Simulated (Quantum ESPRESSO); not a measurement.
## MgS (Niningerite): heat capacity C_V against temperature, fitted and tested on a withheld row

System: MgS (Niningerite), 1 Mg and 1 S in the cell, space group Fm-3m. Cell as run: a = 3.629, b = 3.629, c = 3.629 Å, angles 60.0, 60.0, 60.0°, 2 atoms. From the study “MgS (Niningerite): phonons by linear response”.

Method: DFT LDA, scalar-relativistic, plane waves, PseudoDojo norm-conserving pseudopotentials (Quantum ESPRESSO 7.5). Settings shared by all rows: cutoff 92 Ry, 8×8×8 k-mesh, fixed occupations, 4×4×4 q-mesh, acoustic sum rule “simple”, DOS mesh 15×15×15. These are harmonic frequencies at zero temperature: anharmonic shifts and linewidths and thermal expansion are left out.

Harmonic thermodynamic functions per atom, summed over the density of states scaled to three modes an atom; melting is ignored.

The table, with one value held back:

```
temperature (K)  heat capacity C_V (J/mol-atom/K)
              0                              0.00
             50                              2.77
            100                             11.24
            200                             19.77
            300                             22.41
            400                             23.47
            500                             23.98
            600                             24.27
            700                                 ?
            800                             24.56
            900                             24.64
           1000                             24.70
```

**Question.** Choose a law, fit it, and give the withheld heat capacity C_V (temperature = 700 K).

**Law.** At high temperature the harmonic heat capacity approaches 3R as C_V = 3R (1 − Θ²/20T² + b/T⁴), a parabola in 1/T², with Θ the second-moment Debye temperature. Only rows above 0.85 × 3R are used. In symbols, C_V = c0 + c1 w + c2 w², w = 10⁴/T², with heat capacity C_V in J/mol-atom/K.

**Fit.** Least squares on 7 rows gives c0 = 24.9424, c1 = -24.6587 and c2 = 16.8509.

```
temperature (K)         w  computed     fit  computed − fit
            300   0.11111     22.41  22.411          -0.001
            400    0.0625     23.47  23.467           0.003
            500      0.04     23.98  23.983          -0.003
            600  0.027778     24.27  24.270           0.000
            800  0.015625     24.56  24.561          -0.001
            900  0.012346     24.64  24.641          -0.001
           1000      0.01     24.70  24.697           0.003
```

The intercept, 24.94, stands against 3R = 24.94 J/(mol K). From the linear term, Θ = √(−20 × 10⁴ c1 / c0) = 445 K.

**Prediction.** At temperature = 700 K, w = 0.020408, so the law predicts 24.446 J/mol-atom/K. The computed value is 24.45 J/mol-atom/K, within one unit of its last digit of the prediction. The row lies between fitted rows, so this is an interpolation. The miss is of the size of the rounding of the printed values.

Measured cost of this study's runs, whether or not they are used above (LDA, MgS, 2 atoms, k-mesh 8×8×8, cutoff 92 Ry), on shared hosts:

| program | run | q-mesh | hardware | wall time |
| --- | --- | --- | --- | --- |
| Quantum ESPRESSO's pw.x | SCF | – | 4 MPI ranks of Intel Xeon at 2.70GHz | 14 s |
| Quantum ESPRESSO's ph.x | phonons by linear response | 4×4×4 | 4 MPI ranks of Intel Xeon at 2.70GHz | 58 min |
| Quantum ESPRESSO's matdyn.x | phonon density of states | 4×4×4 | 1 thread of Intel Xeon at 2.70GHz | 4.8 s |

Each time is that of one step. Some steps read the files of earlier runs, which need not all be listed here.

[Host names and launcher messages were left out of these logs when they were recorded.]

[Logs are printed without paths, hosts, clocks, repeated set-up lines and the standing remarks that a program may print on its own settings, such as how far it seeks lower states.]

[Hosts, paths, dates, database ids (printed as entryN), source tags and the programs' standing remarks are cut or masked in the printed files.]
